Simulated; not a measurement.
# V_F in MgF2 (P4_2/mnm), charge −1, part 2 of 2

One charge state (−1) of a vacancy in MgF2 (P4_2/mnm), run in a cell of 36 host atoms with 1 F taken out.

Plane-wave PAW DFT, PBEsol; relaxation and single points of a defect supercell at fixed charge in a uniform background.

So far: The structure; Relaxing the atoms, PBEsol.

**3. Single point on the relaxed structure**

Level of this step: plane-wave PAW DFT, PBEsol; single point of a charged defect supercell on the structure relaxed with PBEsol; PAW set soft_1.

Defect states can disperse in a cell of this size, so the energy is taken again at a 2×2×2 shifted mesh, on the relaxed structure. This run also reports how far each state near the gap is spread.

The sampling is now a 2×2×2 shifted mesh.

Contents of qm1.point/input.yaml:

```yaml
crystal:
  checkpoint: "../qm1.relax.run"
  host: checkpoint
total_charge: -1
basis:
  ecutwfc: 420
  xc_grid: 2
hamiltonian:
  xc: pbesol
  pseudopotentials: { kind: paw, paw: { folder: soft_1 }, xc_functional: pbe }
kpoints:
  mp_grid: { grid: [2, 2, 2], shift: [0.5, 0.5, 0.5] }
scf:
  occupations: { method: fermi_dirac, width: 0.01 }
  max_iter: 80
output:
  forces: true
  eigenvalues: true
  charged_corrections:
    epsilon: [2.03, 2.03, 2.06]
    static_epsilon: [5.73, 5.73, 4.84]
    defect_position: [0.5, 0.303463, 0.5]
  eigenstates: { localisation: true }
  populations: true
  band_densities: [{ bands: [v1, v1] }, { bands: [c1, c1] }]
  write_density: true
  write_potential: true
  volumetric_format: npy
checkpoint:
  read: "../qm1.relax.run"
  write: "../qm1.point.run"
  compress: false
  write_wavefunctions: false
  write_every: 100000
```

On the command line:

```sh
$ dft run input.yaml --threads 4 --pin off --max-ram 7536MiB --backend cpu --events-out ev --progress --plain --runs-dir out
```

Numbers of over 12 decimals in the logs are rounded to 6 here.

Output:

```text
[...]
crystal.checkpoint: the structure is that of <dir>, a `relax` run, at its step 6: its result, under pbesol at a charge of -1 e; 35 atoms read, 0 with a starting moment; crystal.structure_sha256 for this input is
[...]
Crystal: 35 atoms, lattice volume = 395.646 Å³
Basis set: ecut = 420 eV, 7731 PW (Γ), exchange–correlation on 90×90×128 points (8 copies of the dense FFT grid, shifted against one another)
Bands: 176, of which v1, the nominal top of the filled ones, is band 141 counted from 1 (140 counted from 0)
Symmetry: 1 space group operations
[...]
k-points: 4 of 8 (time reversal used)
[...]
SCF iter   5: F=-41402.982105 eV  HF=-41402.982105 eV  |F-HF|=1.22e-8  |Δ(HF+E_count)|=   1.17e-7  Δρ=3.02e-6  dr2=2.15e-8  ethr=3.55e-11  ⟨swp⟩=10.2  Hψ=4752  notcnv=0
SCF 1 converged in 5 iterations: F = -41402.982105 eV  dr2 = 2.15e-8
[...]
SCF converged after 5 iterations
Free energy (F): -41402.982105 eV
[...]
Internal energy: -41402.982105 eV  (E = F + TS)
E sigma→0 (E₀):  -41402.982105 eV
Fermi energy:    8.784345 eV
[...]
--- Forces (eV/Å), atoms counted from 1 ---
  atom   1  Mg    -0.00778933     0.00367316     0.00282507
  atom   2  Mg    -0.00105277     0.00236368    -0.00276944
  [... 11 atoms left out ...]
  atom  14  Mg    -0.00545585     0.00730142     0.01100599
  [... 1 atom left out ...]
  atom  16  Mg    -0.00141246     0.00554860    -0.00614438
  atom  17  F     -0.00576528    -0.00947894     0.00486834
  atom  18  F     -0.00437195    -0.00561198     0.00683916
  [... 1 atom left out ...]
  atom  20  F      0.01804083    -0.00917691     0.00245438
  atom  21  F     -0.00484914     0.00604042     0.00671646
  atom  22  F      0.00980764     0.00090529     0.00834044
  [... 4 atoms left out ...]
  atom  27  Mg    -0.00178743     0.00269593    -0.00953877
  atom  28  F     -0.00758661    -0.00692056     0.00534068
  [... 4 atoms left out ...]
  atom  33  F      0.00127560    -0.00632099    -0.00399388
  [... 2 atoms left out ...]
  max |Σ_I F_I| component: 7.00e-5 eV/Å
[...]
F Makov-Payne    = n/a  (the rows are of the electrons' constant alone; dft place-levels tells what screens the charge)
[...]
--- Band table (eV) ---
[...]
[... further k-points left out ...]
--- Löwdin populations: 35 sites ---
  site symbol       q [e]
     0     Mg      8.3515
     1     Mg      8.3559
  [... 11 atoms left out ...]
    13     Mg      8.7732
  [... 1 atom left out ...]
    15     Mg      8.6907
    16      F      7.7875
    17      F      7.7884
  [... 1 atom left out ...]
    19      F      7.8010
    20      F      7.7884
    21      F      7.7875
  [... 4 atoms left out ...]
    26     Mg      8.6884
    27      F      7.7875
  [... 4 atoms left out ...]
    32      F      7.7875
  [... 2 atoms left out ...]
  spilling = 0.005619 (of n_electrons = 282.000000)
--- Band densities, each state counted as filled ---
  window                                       electrons  max residual (eV)  cut levels
  bands: [v1, v1]                               2.000000            9.3e-10           0
  bands: [c1, c1]                               2.000000             1.9e-4           0
```

Run time: 15 s. Hardware: 4 threads of Arm Neoverse V1, shared host; peak memory 1.4 GiB; 59 s of CPU time.

In the SCF lines HF is the Harris–Foulkes energy and dr2 the Hartree energy of the density residual, in eV; the loop may stop once dr2 is under the threshold and the program's other checks hold. Hψ counts applications of the Hamiltonian.

Under PBEsol at a 2×2×2 shifted mesh the largest force component on this structure is 0.02 eV/Å.

From eigenstates.tsv, first k-point; energies on the run's zero. The participation number counts the atoms that a state is spread over, of 35; bands count from 0.

```
spin  band  energy (eV)  occupation  participation  largest share on  share
both   135        1.577        2.00           14.6                F8   0.14
both   136        1.627        2.00           12.0               F18   0.14
both   137        1.702        2.00            4.8               F20   0.42
both   138        1.749        2.00           17.2               F20   0.12
both   139        2.096        2.00            2.0               F20   0.71
both   140        7.495        2.00            7.1              Mg14   0.23
both   141       10.073        0.00           32.4              Mg27   0.04
both   142       10.883        0.00           24.7              Mg16   0.07
both   143       11.360        0.00           19.9              Mg14   0.11
both   144       11.943        0.00           19.9              Mg27   0.12
both   145       12.274        0.00           26.7                F9   0.06
```

Under PBEsol at the first k-point of a 2×2×2 shifted mesh, the highest filled state is spread over 7 of 35 atoms, and the lowest empty one, 2.58 eV above it, is spread over 32 of 35 atoms.

Valence electrons by atom (Löwdin), nearest atoms first, with the excess over far atoms of the same element, which can also hold differences between inequivalent host sites (the log counts sites from 0):

```
atom  distance from the centre (Å)  electrons  excess
Mg14                          1.74      8.773   0.420
Mg16                          1.86      8.691   0.338
Mg27                          1.87      8.688   0.335
 F20                          2.70      7.801   0.019
 F17                          2.87      7.788   0.006
 F22                          2.88      7.787   0.006
 F28                          2.88      7.788   0.006
 F21                          2.88      7.788   0.007
```

Smooth density of the highest filled band in the bc plane at fractional x = 0.500, through the centre, with atoms of Mg and F within 0.45 Å of it.

Ten even steps from '0' (-0.01 Å⁻³) to '9' (0.18 Å⁻³), each cell a mean:
```
000000000000000000
000000000000000000
000001000000000000
000002100000000000
000013100000000000
000000000000000000
000000000000000000
001122211100000000
001234420100000000
012456652100000000
013578875200100000
202688886302932100
112678875301411000
012567764200000000
012345530100000000
001123211100000000
000111101100000000
000000000000000000
000001100000000000
000013100000000000
000001000000000000
000000000000000000
000000000000000000
000000000000000000
```
Columns run along b (6.6 Å), rows up along c (9.2 Å). Atoms in or near the plane, at fractional coordinates: Mg at (0.99, 0.17), Mg at (0.50, 0.00), F at (0.69, 0.17), F at (0.30, 0.16), Mg at (0.04, 0.50), Mg at (0.49, 0.35), F at (0.71, 0.50), Mg at (0.99, 0.83), Mg at (0.49, 0.66), F at (0.69, 0.83), F at (0.30, 0.84).

Smooth density of the lowest empty band in the bc plane at fractional x = 0.500, through the centre, with atoms of Mg and F within 0.45 Å of it.

Ten steps, logarithmic in the rise over the least value, from '_' (0.000 Å⁻³) to '@' (0.063 Å⁻³), each cell a mean:
```
++++++++++==++====++==++++++++****++
++++++==--------======------==++**++
======--++%%**--====--==##**--==++==
++====--##@@%%----==::**@@%%==--==++
++====--++##**--====--==****--======
--====--::::----======--::::--======
====================================
--====++++++++====++==============--
--==++++******++..==----------------
--==++****####**++----::::::::------
----++**########**++--::++**--::::::
++__==**########**++----##%%**::::--
==--==**########**++----####++::::::
--==++****####****==--::----::::----
--==++********++::==----------------
--====++++****====++--==========----
========++++++======================
========------========--------======
======----++==--====----====--======
++====--##@@##----==::**@@%%==--==++
++====--##@@%%--====::**@@%%--======
++++++----++==--====--::==----++++++
++++++++==--==============++++****++
++++++++++++++==++++==++********++++
```
Columns run along b (6.6 Å), rows up along c (9.2 Å). Atoms in or near the plane, at fractional coordinates: Mg at (0.99, 0.17), Mg at (0.50, 0.00), F at (0.69, 0.17), F at (0.30, 0.16), Mg at (0.04, 0.50), Mg at (0.49, 0.35), F at (0.71, 0.50), Mg at (0.99, 0.83), Mg at (0.49, 0.66), F at (0.69, 0.83), F at (0.30, 0.84).

Electrostatic potential energy in the bc plane at fractional x = 0.500, through the centre, with atoms of Mg and F within 0.45 Å of it. With pseudopotentials it is smooth inside the atoms' cores, unlike the true potential.

Ten even steps from '0' (-80 eV) to '9' (10 eV), each cell a mean:
```
999999962148999999
889999987689999998
368975689997669974
038854489995457850
148965689996458961
689998898899889986
999999975579999999
999999850048999999
999999850048999999
889999975579999999
337999999998668997
004899999997446984
115999999998557985
668999987789889998
999999962258999999
999999840048999999
999999963269999999
889999987789999998
368986799997669973
038854589995457850
158964589996458962
689987898888889987
999999974368999999
999999950028999999
```
Columns run along b (6.6 Å; values clipped at the 3rd and 97th percentile), rows up along c (9.2 Å). Atoms in or near the plane, at fractional coordinates: Mg at (0.99, 0.17), Mg at (0.50, 0.00), F at (0.69, 0.17), F at (0.30, 0.16), Mg at (0.04, 0.50), Mg at (0.49, 0.35), F at (0.71, 0.50), Mg at (0.99, 0.83), Mg at (0.49, 0.66), F at (0.69, 0.83), F at (0.30, 0.84).

From the caveats of place-levels on the PBEsol run of this state at a 2×2×2 shifted mesh, each cut to its opening words:

- charge −1: its alignment with the host at atomic sites is doubtful: the mean over the far sites moves by -0.1042 eV from their farther parts to their nearer, more than [...]
- charge −1: the far atoms show a dipole or second moment of the defect's charge, for which the correction takes or leaves out 0.068 eV: further moments aren't read, and [...]
- charge −1: its displacements don't fall off away from the defect: farther atoms stand 0.025 Å off the host's places

**4. Summary of results**

```json
{
 "charge": "−1",
 "total moment": "none, the run has no spin polarisation",
 "energy gained in the first finished relaxation of this state as set up": "0.95 eV, from the randomly displaced start",
 "largest displacement from the ideal sites": "0.25 Å",
 "atoms nearest to the centre": "Mg 1.74, Mg 1.86, Mg 1.87, F 2.70, F 2.87, F 2.88, F 2.88, F 2.88, F 2.88, F 2.89, F 2.89, F 2.89 Å",
 "correction by place-levels, image charge and alignment (PBEsol)": "0.70 eV",
 "highest filled state at the first k-point": "spread over 7 of 35 atoms",
 "lowest empty state at the first k-point": "2.58 eV above it, spread over 32 of 35 atoms"
}
```

In words: At charge −1 the cell relaxes by 0.95 eV from its start (a figure that depends in part on that start) in its first finished relaxation; after the last one (PBEsol) atoms stand up to 0.25 Å from the ideal sites; at the first k-point the highest filled state is spread over 7 of 35 atoms and the lowest empty one lies 2.58 eV above it. place-levels (PBEsol) holds charge −1 at 0 μB, and puts (0/−1) at 6.47 eV above the valence top, with a gap of 6.89 eV. The energy fell by 0.954 eV from the randomly displaced start; against the sites as typed, Mg14 ends farthest off, by 0.25 Å, once the mean shift is taken out. Against a neutral run at the same places, place-levels reads the difference in charge as narrow (1.01 Å where it is widest against the cell, wide from 1.14 Å); the carrier so read can be that of either run. What this leaves open: the images are only 6.6 Å apart; PBEsol makes the gap too small and tends to spread out bound carriers.

[Logs are printed without paths, hosts, clocks, repeated set-up lines and the standing remarks that a program may print on its own settings, such as how far it seeks lower states.]

[Hosts, paths, dates, database ids (printed as entryN), source tags and the programs' standing remarks are cut or masked in the printed files.]

[A defect's name tells the site on which it was built; relaxed atoms can leave that site.]

[For some hosts the program warned that the k-mesh of the response run may be too coarse for force constants and the static dielectric constant; such warnings are not shown here.]
